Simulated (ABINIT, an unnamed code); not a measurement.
# Al3BC (P6_3/mmc): G0W0 on several meshes in ABINIT, part 2 of 2

Aim: the GW shift of Al3BC (P6_3/mmc) against the k mesh.

ABINIT 10.8.3; PBEsol and many-body steps on it, plane waves. Known limits of the many-body steps: not at the basis limit; coarse k mesh.

So far. Step 4 (3×3×1): The gap on the mesh goes from 1.05 eV to 1.39 eV, a correction of +0.34 eV. Step 5 (Empty states on the mesh, 6×6×2 mesh, 103 bands): On this mesh the gap is 0.371 eV.

**7. 6×6×2**

This step: G0W0 on PBEsol, plane waves, norm-conserving pseudopotentials.

run.abi reads:

```
acell 3*1.0 Angstrom
rprim 
  3.481176662135 0.000000000017 0.000000000000
  -1.740588331082 3.014787424462 0.000000000000
  0.000000000000 0.000000000000 11.468372060000
ntypat 3
znucl 13 5 6
natom 10
typat 1 1 1 1 1 1 2 2 3 3
xred 
  0.666666666667 0.333333333333 0.924244960000
  0.333333333333 0.666666666667 0.075755040000
  0.333333333333 0.666666666667 0.424244960000
  0.666666666667 0.333333333333 0.575755040000
  0.000000000000 0.000000000000 0.750000000000
  0.000000000000 0.000000000000 0.250000000000
  0.000000000000 0.000000000000 0.000000000000
  0.000000000000 0.000000000000 0.500000000000
  0.333333333333 0.666666666667 0.250000000000
  0.666666666667 0.333333333333 0.750000000000
pp_dirpath "pseudos"
pseudos "Al.upf, B.upf, C.upf"
ecut 37
ngkpt 6 6 2
nshiftk 1
shiftk 0 0 0
kptopt 1
chksymbreak 0
istwfk *1
occopt 1
irdwfk 1
optdriver 4
nband 95
gwcalctyp 0
ecutsigx 37
symsigma 1
nkptgw 2
kptgw 
  0.0000000000 0.0000000000 0.0000000000
  0.5000000000 0.0000000000 0.0000000000
bdgw 
  15 18
  15 18
ecuteps 4.2
irdscr 1
ppmodel 1
indata_prefix "in"
outdata_prefix "out"
tmpdata_prefix "tmp"
```

Launch:

```bash
OMP_NUM_THREADS=1 mpirun -n 4 abinit run.abi > log
```

Numbers of over 12 decimals in the logs are rounded to 6 here.

The program printed:

```text
.Version 10.8.3 of ABINIT. v10.8.2 released Aug 2026.

 Symmetries : space group P6_3/m m c (#194); Bravais hP (primitive hexag.)
[... echo of the input left out ...]
== DATASET  1 ==================================================================
-   mpi_nproc: 4, omp_nthreads: 1 (-1 if OMP is not activated)

--- !DatasetInfo
iteration_state: {dtset: 1, }
dimensions: {natom: 10, nkpt: 14, mband: 95, nsppol: 1, nspinor: 1, nspden: 1, mpw: 8811, }
cutoff_energies: {ecut:  37.0, pawecutdg:  -1.0, }
electrons: {nelect:   3.20000000E+01, charge:   0.00000000E+00, occopt:   1.00000000E+00, tsmear:   1.00000000E-02, }

 SIGMA: Calculation of the GW corrections

 Based on a program developped by R.W. Godby, V. Olevano, G. Onida, and L. Reining.
 Incorporated in ABINIT by V. Olevano, G.-M. Rignanese, and M. Torrent.
.Using double precision arithmetic ; gwpc =  8

[... cell and pseudopotentials left out ...]
--------------------------------------------------------------------------------

 ==== K-mesh for the wavefunctions ====
 Number of points in the irreducible wedge :    14
[... list of points left out ...]
 Together with 24 symmetry operations and time-reversal symmetry
 yields    72 points in the full Brillouin Zone.

 ==== Q-mesh for screening function ====
 Number of points in the irreducible wedge :    14
[... list of points left out ...]
 Together with 24 symmetry operations and time-reversal symmetry
 yields    72 points in the full Brillouin Zone.

 vcoul_init : cutoff-mode = AUXILIARY_FUNCTION
 q-points for optical limit:   1
     1)      0.000010    0.000020    0.000030
 setmesh: FFT mesh size selected  =    32x   32x  120
          total number of points  =       122880

 Number of electrons calculated from density =   32.0000; Expected =   32.0000
[...]
number of omega for Sigma on real axis              0
 max omega for Sigma on real axis  [eV]           0.00
 zcut for avoiding poles [eV]                     0.10

 EPSILON^-1 parameters (SCR file):
 dimension of the eps^-1 matrix on file            301
 dimension of the eps^-1 matrix used               301
 number of plane-waves for wavefunctions          8657
 number of bands                                    95
 number of q-points in IBZ                          14
 number of frequencies                               2
 number of real frequencies                          1
 number of imag frequencies                          1

 matrix elements of self-energy operator (all in [eV])

 Perturbative Calculation

--- !SelfEnergy_ee
iteration_state: {dtset: 1, }
kpoint     : [   0.000,    0.000,    0.000, ]
spin       : 1
KS_gap     :    1.610
QP_gap     :    2.020
Delta_QP_KS:    0.410
data: !SigmaeeData |
     Band     E0 <VxcDFT>   SigX SigC(E0)      Z dSigC/dE  Sig(E)    E-E0       E
       15   7.988 -12.086 -13.500   1.644   0.776  -0.288 -11.907   0.179   8.167
       16   7.988 -12.086 -13.500   1.644   0.776  -0.288 -11.907   0.179   8.167
       17   9.598 -11.127  -7.006  -3.374   0.788  -0.270 -10.538   0.589  10.186
[...]
--- !SelfEnergy_ee
iteration_state: {dtset: 1, }
kpoint     : [   0.500,    0.000,    0.000, ]
spin       : 1
KS_gap     :    1.686
QP_gap     :    2.080
Delta_QP_KS:    0.395
data: !SigmaeeData |
     Band     E0 <VxcDFT>   SigX SigC(E0)      Z dSigC/dE  Sig(E)    E-E0       E
[...]
17   8.358  -9.650  -5.891  -3.158   0.798  -0.252  -9.170   0.480   8.839
       18   8.709  -9.907  -6.215  -3.088   0.795  -0.257  -9.426   0.480   9.190

== END DATASET(S) ==============================================================
================================================================================

 -outvars: echo values of variables after computation  --------
           etotal      0.0000000000E+00
            nband          95
             nkpt          14
          spgroup         194
 [... the other variables as echoed above ...]

 Calculation completed.
```

Hardware: 4 MPI ranks of Arm Neoverse V1, shared host.

Numbers from this step:

| Property | Result |
| --- | --- |
| G0W0 gap on the points computed | 0.6720 eV |
| starting gap on the mesh | 0.3706 eV |
| k of the valence top | 0, 0, 0 |
| k of the conduction bottom | 0.5, 0, 0 |
| Z at the valence top | 0.776 |
| Z at the conduction bottom | 0.798 |
| least direct G0W0 gap on the computed points | 2.019 eV |

Against G0W0 in ABINIT (3×3×1 mesh, 95 bands, screening to 114.3 eV, Godby-Needs plasmon pole), the gap moves by −0.723 eV.

**8. The runs together**

```tsv
run	mesh	bands	screening cutoff (eV)	DFT gap (eV)	gap on the mesh (eV)	direct (eV)	ε∞ used
3×3×1	3×3×1	95	114.3	1.055	1.395	2.023	17.89
6×6×2	6×6×2	95	114.3	0.371	0.672	2.019	12.56
```

**9. Results**

```json
{
  "3×3×1": "1.395 eV",
  "6×6×2": "0.672 eV",
  "known limits": "not at the basis limit; coarse k mesh"
}
```

**Reading.** 6×6×2: −0.723 eV against 3×3×1, −0.684 eV of it in the start. Bands and cutoff are finite, so the gap is not at the basis limit. The miss can reach some tenths of an eV and take either sign; the mesh is an error of its own. In the G0W0 runs levels were corrected at 2 k points alone, so a gap called «on the mesh» is the least over those, and an edge elsewhere would be missed. A denser mesh or path gives a starting gap of 0.37 eV: the GW mesh misses a band edge, so its gaps are not the fundamental one. The 3×3×1 mesh is coarse for this cell, which bears on the long-range parts of exchange and screening.

[Paths, hosts, dates, memory and timing lines, banners, echoed tables and standing remarks are left out of the program output.]

[Logs are printed without paths, hosts, clocks, repeated set-up lines and the standing remarks that a program may print on its own settings, such as how far it seeks lower states.]

[Runs of the session that timed out or met a known fault of the program may be left out.]

[Hosts, paths, dates, database ids (printed as entryN), source tags and the programs' standing remarks are cut or masked in the printed files.]

[G0W0 gaps are taken among the corrected bands and points alone; a level outside them can change the order at an edge.]

[Where the unnamed code stands beside ABINIT at settings called matched, ABINIT's density can come from a denser mesh and the files from another edition; pairs whose starting gaps differed by over 0.03 eV were left out, so agreement reads better than it is.]
